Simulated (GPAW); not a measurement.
## ZnGeP2 (I-42d): changed settings of a GW run in GPAW

Aim: change inputs of a GW run on ZnGeP2 (I-42d) and see what moves.

Main program and level: GPAW 26.7.0; PBE and many-body steps on it, plane waves.

The database entry behind the starting cell differs from later determinations by our own check (c about 0.5 % long), so it need not match the best structure at ambient conditions.

## (1) The starting structure

It takes space group I-42d (No. 122, tetragonal). Conventional cell: a = 5.460 Å, b = 5.460 Å, c = 10.760 Å, α = 90.00°, β = 90.00°, γ = 90.00°. Nearest to Zn lie 4 P at 2.40 Å. Nearest to Ge lie 4 P at 2.31 Å. Nearest to P lie 2 Ge at 2.31 Å and 2 Zn at 2.40 Å. Farther neighbours are not listed.

Structure file:

```cif
data_structure
_symmetry_space_group_name_H-M 'I-42d'
_symmetry_Int_Tables_number 122
_cell_length_a 5.4600
_cell_length_b 5.4600
_cell_length_c 10.7600
_cell_angle_alpha 90.000
_cell_angle_beta 90.000
_cell_angle_gamma 90.000
_cell_volume 320.77
loop_
_atom_site_label
_atom_site_type_symbol
_atom_site_symmetry_multiplicity
_atom_site_Wyckoff_symbol
_atom_site_fract_x
_atom_site_fract_y
_atom_site_fract_z
_atom_site_occupancy
Zn1 Zn 4 a 0.00000 0.00000 0.00000 1
Ge1 Ge 4 b 0.50000 0.50000 0.00000 1
P1 P 8 d 0.26400 0.25000 0.12500 1
```

The cell and positions come from the Crystallography Open Database and are kept as given unless a step says otherwise.

## (2) Base

This step: GPAW 26.7.0; G0W0 on PBE, plane waves, PAW.

Now the one-shot GW correction: screening in the RPA, then the self-energy of the levels asked for.

File run.py:

```python
import json
import numpy as np
from gpaw.mpi import world
from gpaw.response.g0w0 import G0W0

gw = G0W0('full.gpw',
    filename='gw',
    kpts=[0, 11],
    bands=(24, 28),
    ecut=50,
    nbands=128,
    integrate_gamma='WS',
    ppa=True)
gw.calculate()
res = {mode: {k: v for k, v in r.items() if k != 'sigma_eskwn'}
       for mode, r in gw.all_results.items()}

if world.rank == 0:
    with open('result.json', 'w') as f:
        json.dump(res, f, default=lambda x: x.tolist())
```

On the command line:

```console
> mpirun -n 4 gpaw python run.py
```

Numbers of over 12 decimals in the logs are rounded to 6 here.

What it wrote:

```text
Using integrator: PointIntegrator
FrequencyGridDescriptor(from 0.000+0.000j to 0.000+27.211j eV, 2 points)
Nonperiodic BCs:  [False False False]
Using integrator: PointIntegrator
FrequencyGridDescriptor(from 0.000+0.000j to 0.000+27.211j eV, 2 points)
Nonperiodic BCs:  [False False False]
  ___  _ _ _
 |   || | | |
 | | || | | |
 |__ ||_____|
 |___|

BZ k-points: Symmetries present (total): 4

  [... matrices ...]
64 k-points: 4 x 4 x 4 Monkhorst-Pack grid + [1/8,1/8,1/8]
14 k-points in the irreducible part of the Brillouin zone
       k-points in crystal coordinates                weights
   0:     0.00000000    0.00000000    0.00000000          1/64
   1:     0.25000000   -0.25000000    0.00000000          4/64
   2:     0.25000000   -0.25000000    0.25000000          4/64
   3:     0.25000000    0.00000000    0.00000000          8/64
   4:     0.25000000    0.25000000   -0.25000000          2/64
   5:     0.25000000    0.25000000    0.25000000          2/64
   6:     0.50000000    0.00000000    0.25000000          8/64
   7:     0.50000000    0.00000000    0.50000000          4/64
   8:     0.50000000    0.25000000    0.00000000          8/64
   9:     0.50000000    0.25000000    0.25000000          8/64
          ...
  13:     0.50000000    0.50000000    0.50000000          1/64

Distributing spins, k-points and bands (1 x 2 x 4) over 4 processes
Number of blocks: 1

Quasi particle states:
k-points (IBZ indices): [0, 11]
Band range: (24, 28)
  [... matrices ...]
Computational parameters:
Plane wave cut-off: 50 eV
Number of bands: 128
Coulomb cutoff: None
Broadening: 0.1 eV

fxc modes: GW
Kernel: RPA
Using Godby-Needs plasmon-pole approximation:
  Fitting energy: i*E0, E0 = 1.000 Hartree
Summing all q:

Calculating screened Coulomb potential
No Coulomb truncation
FrequencyGridDescriptor(from 0.000+0.000j to 0.000+27.211j eV, 2 points)
Removing empty qpoint cache files...

Calculating chi0 body with:
    Ground state adapter containing:
    Number of spins: 1
    Number of kpoints: 64
    Number of irreducible kpoints: 14
    Number of completely occupied states: 26
    Number of partially occupied states: 26
    Occupied states memory: 25.390625 M / cpu

    Linear response parametrization:
    q_c: [0.0, 0.0, 0.0]
    Number of frequency points: 2
    Planewave cutoff: 50.0
    Number of bands: 128
    Number of planewaves: 123
    Broadening (eta): 1e-06
    comm.size: 4
    kncomm.size: 4
    blockcomm.size: 1

    Memory estimate of potentially large arrays:
        chi0_wGG: 0.461700 M / cpu
Integrating chi0 body.

Symmetries of q_c:
    Direct symmetries (Uq -> q): 4
    Indirect symmetries (TUq -> q): 4
In total 8 allowed symmetries.

  [... matrices ...]
14 groups of equivalent kpoints. 78.125% reduction.

Integral kind: response function
Integrating chi0 head and wings.

Symmetries of q_c:
    Direct symmetries (Uq -> q): 4
    Indirect symmetries (TUq -> q): 4
In total 8 allowed symmetries.

  [... matrices ...]
14 groups of equivalent kpoints. 78.125% reduction.

Integral kind: response function wings

Calculating chi0 body with:
    Ground state adapter containing:
    Number of spins: 1
    Number of kpoints: 64
    Number of irreducible kpoints: 14
    Number of completely occupied states: 26
    Number of partially occupied states: 26
    Occupied states memory: 25.390625 M / cpu

    Linear response parametrization:
[... the further q-points ...]

Results:
f:      Occupation numbers
eps:     KS-eigenvalues [eV]
vxc:     KS vxc [eV]
exx:     Exact exchange [eV]
sigma:   Self-energies [eV]
dsigma:  Self-energy derivatives
Z:       Renormalization factors
qp:      QP-energies [eV]

k-point 0 (0): (0.000, 0.000, 0.000)                GW
band       f     eps     vxc     exx   sigma  dsigma       Z      qp
                                                                   GW
  24   1.000   5.136 -16.003 -17.754   1.683  -0.277   0.783   5.083
  25   1.000   5.193 -16.032 -17.816   1.693  -0.277   0.783   5.122
  26   0.000   6.701 -15.485 -11.218  -3.076  -0.264   0.791   7.643
  27   0.000   6.706 -11.209  -7.635  -3.271  -0.245   0.803   6.949

k-point 1 (11): (0.500, 0.500, 0.000)                GW
band       f     eps     vxc     exx   sigma  dsigma       Z      qp
                                                                   GW
  24   1.000   4.533 -15.266 -17.525   2.063  -0.285   0.778   4.381
  25   1.000   4.533 -15.266 -17.525   2.063  -0.285   0.778   4.381
  26   0.000   6.594 -14.017 -10.096  -3.036  -0.259   0.794   7.297
  27   0.000   6.594 -14.017 -10.096  -3.036  -0.259   0.794   7.297
```

Run time: 7.3 min. Hardware: 4 MPI ranks of Arm Neoverse V1, shared host; peak memory 3.5 GiB; 29 min of CPU time.

Numbers from this step:

| Quantity | Value |
| --- | --- |
| G0W0 gap on the points computed | 1.828 eV |
| least direct G0W0 gap on the computed points | 1.828 eV |
| Z at the valence top | 0.7829 |
| Z at the conduction bottom | 0.8030 |
| starting gap on the mesh | 1.402 eV |
| k of the valence top | 0, 0, 0 |
| k of the conduction bottom | 0, 0, 0 |

The gap on the mesh goes from 1.40 eV to 1.83 eV, a correction of +0.43 eV.

## (3) Fit frequency of the plasmon pole

Edit run.py of step 2 so:

```diff
@@ -12,3 +12,4 @@
     integrate_gamma='WS',
-    ppa=True)
+    ppa=True,
+    E0=50.0)
 gw.calculate()
```

On the command line:

```console
> mpirun -n 4 gpaw python run.py
```

What it wrote:

```text
Using integrator: PointIntegrator
FrequencyGridDescriptor(from 0.000+0.000j to 0.000+50.000j eV, 2 points)
Nonperiodic BCs:  [False False False]
Using integrator: PointIntegrator
FrequencyGridDescriptor(from 0.000+0.000j to 0.000+50.000j eV, 2 points)
Nonperiodic BCs:  [False False False]
  ___  _ _ _
 |   || | | |
 | | || | | |
 |__ ||_____|
 |___|

BZ k-points: Symmetries present (total): 4

  [... matrices ...]
64 k-points: 4 x 4 x 4 Monkhorst-Pack grid + [1/8,1/8,1/8]
14 k-points in the irreducible part of the Brillouin zone
       k-points in crystal coordinates                weights
   0:     0.00000000    0.00000000    0.00000000          1/64
   1:     0.25000000   -0.25000000    0.00000000          4/64
   2:     0.25000000   -0.25000000    0.25000000          4/64
[...]
9:     0.50000000    0.25000000    0.25000000          8/64
          ...
  13:     0.50000000    0.50000000    0.50000000          1/64

Distributing spins, k-points and bands (1 x 2 x 4) over 4 processes
Number of blocks: 1

Quasi particle states:
k-points (IBZ indices): [0, 11]
Band range: (24, 28)
  [... matrices ...]
Computational parameters:
Plane wave cut-off: 50 eV
Number of bands: 128
Coulomb cutoff: None
Broadening: 0.1 eV

fxc modes: GW
Kernel: RPA
Using Godby-Needs plasmon-pole approximation:
  Fitting energy: i*E0, E0 = 1.837 Hartree
Summing all q:

Calculating screened Coulomb potential
No Coulomb truncation
FrequencyGridDescriptor(from 0.000+0.000j to 0.000+50.000j eV, 2 points)
Removing empty qpoint cache files...

Calculating chi0 body with:
    Ground state adapter containing:
    Number of spins: 1
    Number of kpoints: 64
    Number of irreducible kpoints: 14
    Number of completely occupied states: 26
    Number of partially occupied states: 26
[...]
Number of frequency points: 2
    Planewave cutoff: 50.0
    Number of bands: 128
    Number of planewaves: 123
    Broadening (eta): 1e-06
    comm.size: 4
    kncomm.size: 4
    blockcomm.size: 1

    Memory estimate of potentially large arrays:
        chi0_wGG: 0.461700 M / cpu
Integrating chi0 body.

Symmetries of q_c:
    Direct symmetries (Uq -> q): 4
    Indirect symmetries (TUq -> q): 4
In total 8 allowed symmetries.

  [... matrices ...]
14 groups of equivalent kpoints. 78.125% reduction.

Integral kind: response function
Integrating chi0 head and wings.

Symmetries of q_c:
    Direct symmetries (Uq -> q): 4
    Indirect symmetries (TUq -> q): 4
In total 8 allowed symmetries.

  [... matrices ...]
14 groups of equivalent kpoints. 78.125% reduction.

Integral kind: response function wings

Calculating chi0 body with:
    Ground state adapter containing:
    Number of spins: 1
    Number of kpoints: 64
    Number of irreducible kpoints: 14
    Number of completely occupied states: 26
    Number of partially occupied states: 26
    Occupied states memory: 25.390625 M / cpu

    Linear response parametrization:
[... the further q-points ...]

Results:
f:      Occupation numbers
eps:     KS-eigenvalues [eV]
vxc:     KS vxc [eV]
exx:     Exact exchange [eV]
sigma:   Self-energies [eV]
dsigma:  Self-energy derivatives
Z:       Renormalization factors
qp:      QP-energies [eV]

k-point 0 (0): (0.000, 0.000, 0.000)                GW
band       f     eps     vxc     exx   sigma  dsigma       Z      qp
                                                                   GW
  24   1.000   5.136 -16.003 -17.754   1.668  -0.270   0.787   5.070
  25   1.000   5.193 -16.032 -17.816   1.677  -0.270   0.787   5.109
  26   0.000   6.701 -15.485 -11.218  -3.101  -0.257   0.795   7.628
[...]
k-point 1 (11): (0.500, 0.500, 0.000)                GW
band       f     eps     vxc     exx   sigma  dsigma       Z      qp
                                                                   GW
[...]
26   0.000   6.594 -14.017 -10.096  -3.063  -0.252   0.799   7.280
  27   0.000   6.594 -14.017 -10.096  -3.063  -0.252   0.799   7.280
```

It took 7.4 min on 4 MPI ranks; peak memory 3.5 GiB; 30 min of CPU time.

Numbers from this step:

- G0W0 gap on the points computed: 1.818 eV
- least direct G0W0 gap on the computed points: 1.818 eV
- Z at the valence top: 0.7872
- Z at the conduction bottom: 0.8073
- starting gap on the mesh: 1.402 eV
- k of the valence top: 0, 0, 0
- k of the conduction bottom: 0, 0, 0

Against G0W0 in GPAW (4×4×4 mesh, 128 bands, screening to 50 eV, Godby-Needs plasmon pole), the gap moves by −0.009 eV.

## (4) Low response cutoff

Edit run.py of step 3 so:

```diff
@@ -9,7 +9,6 @@
     bands=(24, 28),
-    ecut=50,
+    ecut=20,
     nbands=128,
     integrate_gamma='WS',
-    ppa=True,
-    E0=50.0)
+    ppa=True)
 gw.calculate()
```

On the command line:

```console
> mpirun -n 4 gpaw python run.py
```

What it wrote:

```text
Using integrator: PointIntegrator
FrequencyGridDescriptor(from 0.000+0.000j to 0.000+27.211j eV, 2 points)
Nonperiodic BCs:  [False False False]
Using integrator: PointIntegrator
FrequencyGridDescriptor(from 0.000+0.000j to 0.000+27.211j eV, 2 points)
Nonperiodic BCs:  [False False False]
  ___  _ _ _
 |   || | | |
 | | || | | |
 |__ ||_____|
 |___|

BZ k-points: Symmetries present (total): 4

  [... matrices ...]
64 k-points: 4 x 4 x 4 Monkhorst-Pack grid + [1/8,1/8,1/8]
14 k-points in the irreducible part of the Brillouin zone
       k-points in crystal coordinates                weights
   0:     0.00000000    0.00000000    0.00000000          1/64
   1:     0.25000000   -0.25000000    0.00000000          4/64
   2:     0.25000000   -0.25000000    0.25000000          4/64
[...]
9:     0.50000000    0.25000000    0.25000000          8/64
          ...
  13:     0.50000000    0.50000000    0.50000000          1/64

Distributing spins, k-points and bands (1 x 2 x 4) over 4 processes
Number of blocks: 1

Quasi particle states:
k-points (IBZ indices): [0, 11]
Band range: (24, 28)
  [... matrices ...]
Computational parameters:
Plane wave cut-off: 20 eV
Number of bands: 128
Coulomb cutoff: None
Broadening: 0.1 eV

fxc modes: GW
Kernel: RPA
Using Godby-Needs plasmon-pole approximation:
  Fitting energy: i*E0, E0 = 1.000 Hartree
Summing all q:

Calculating screened Coulomb potential
No Coulomb truncation
FrequencyGridDescriptor(from 0.000+0.000j to 0.000+27.211j eV, 2 points)
Removing empty qpoint cache files...

Calculating chi0 body with:
    Ground state adapter containing:
    Number of spins: 1
    Number of kpoints: 64
    Number of irreducible kpoints: 14
    Number of completely occupied states: 26
    Number of partially occupied states: 26
[...]
Number of frequency points: 2
    Planewave cutoff: 20.0
    Number of bands: 128
    Number of planewaves: 31
    Broadening (eta): 1e-06
    comm.size: 4
    kncomm.size: 4
    blockcomm.size: 1

    Memory estimate of potentially large arrays:
        chi0_wGG: 0.029327 M / cpu
Integrating chi0 body.

Symmetries of q_c:
    Direct symmetries (Uq -> q): 4
    Indirect symmetries (TUq -> q): 4
In total 8 allowed symmetries.

  [... matrices ...]
14 groups of equivalent kpoints. 78.125% reduction.

Integral kind: response function
Integrating chi0 head and wings.

Symmetries of q_c:
    Direct symmetries (Uq -> q): 4
    Indirect symmetries (TUq -> q): 4
In total 8 allowed symmetries.

  [... matrices ...]
14 groups of equivalent kpoints. 78.125% reduction.

Integral kind: response function wings

Calculating chi0 body with:
    Ground state adapter containing:
    Number of spins: 1
    Number of kpoints: 64
    Number of irreducible kpoints: 14
    Number of completely occupied states: 26
    Number of partially occupied states: 26
    Occupied states memory: 25.390625 M / cpu

    Linear response parametrization:
[... the further q-points ...]

Results:
f:      Occupation numbers
eps:     KS-eigenvalues [eV]
vxc:     KS vxc [eV]
exx:     Exact exchange [eV]
sigma:   Self-energies [eV]
dsigma:  Self-energy derivatives
Z:       Renormalization factors
qp:      QP-energies [eV]

k-point 0 (0): (0.000, 0.000, 0.000)                GW
band       f     eps     vxc     exx   sigma  dsigma       Z      qp
                                                                   GW
  24   1.000   5.136 -16.003 -17.754   1.871  -0.252   0.799   5.232
  25   1.000   5.193 -16.032 -17.816   1.872  -0.252   0.799   5.263
  26   0.000   6.701 -15.485 -11.218  -2.990  -0.241   0.806   7.729
[...]
k-point 1 (11): (0.500, 0.500, 0.000)                GW
band       f     eps     vxc     exx   sigma  dsigma       Z      qp
                                                                   GW
[...]
26   0.000   6.594 -14.017 -10.096  -2.986  -0.242   0.805   7.348
  27   0.000   6.594 -14.017 -10.096  -2.986  -0.242   0.805   7.348
```

It took 7.1 min on 4 MPI ranks; peak memory 3.4 GiB.

This step gave:

```
G0W0 gap on the points computed              : 1.634 eV
least direct G0W0 gap on the computed points : 1.634 eV
Z at the valence top                         : 0.7986
Z at the conduction bottom                   : 0.8081
starting gap on the mesh                     : 1.402 eV
k of the valence top                         : 0, 0, 0
k of the conduction bottom                   : 0, 0, 0
```

[end of part 1 of 2]

[Paths, hosts, dates, memory and timing lines, banners, echoed tables and standing remarks are left out of the program output.]

[Logs are printed without paths, hosts, clocks, repeated set-up lines and the standing remarks that a program may print on its own settings, such as how far it seeks lower states.]

[Runs of the session that timed out or met a known fault of the program may be left out.]

[Hosts, paths, dates, database ids (printed as entryN), source tags and the programs' standing remarks are cut or masked in the printed files.]
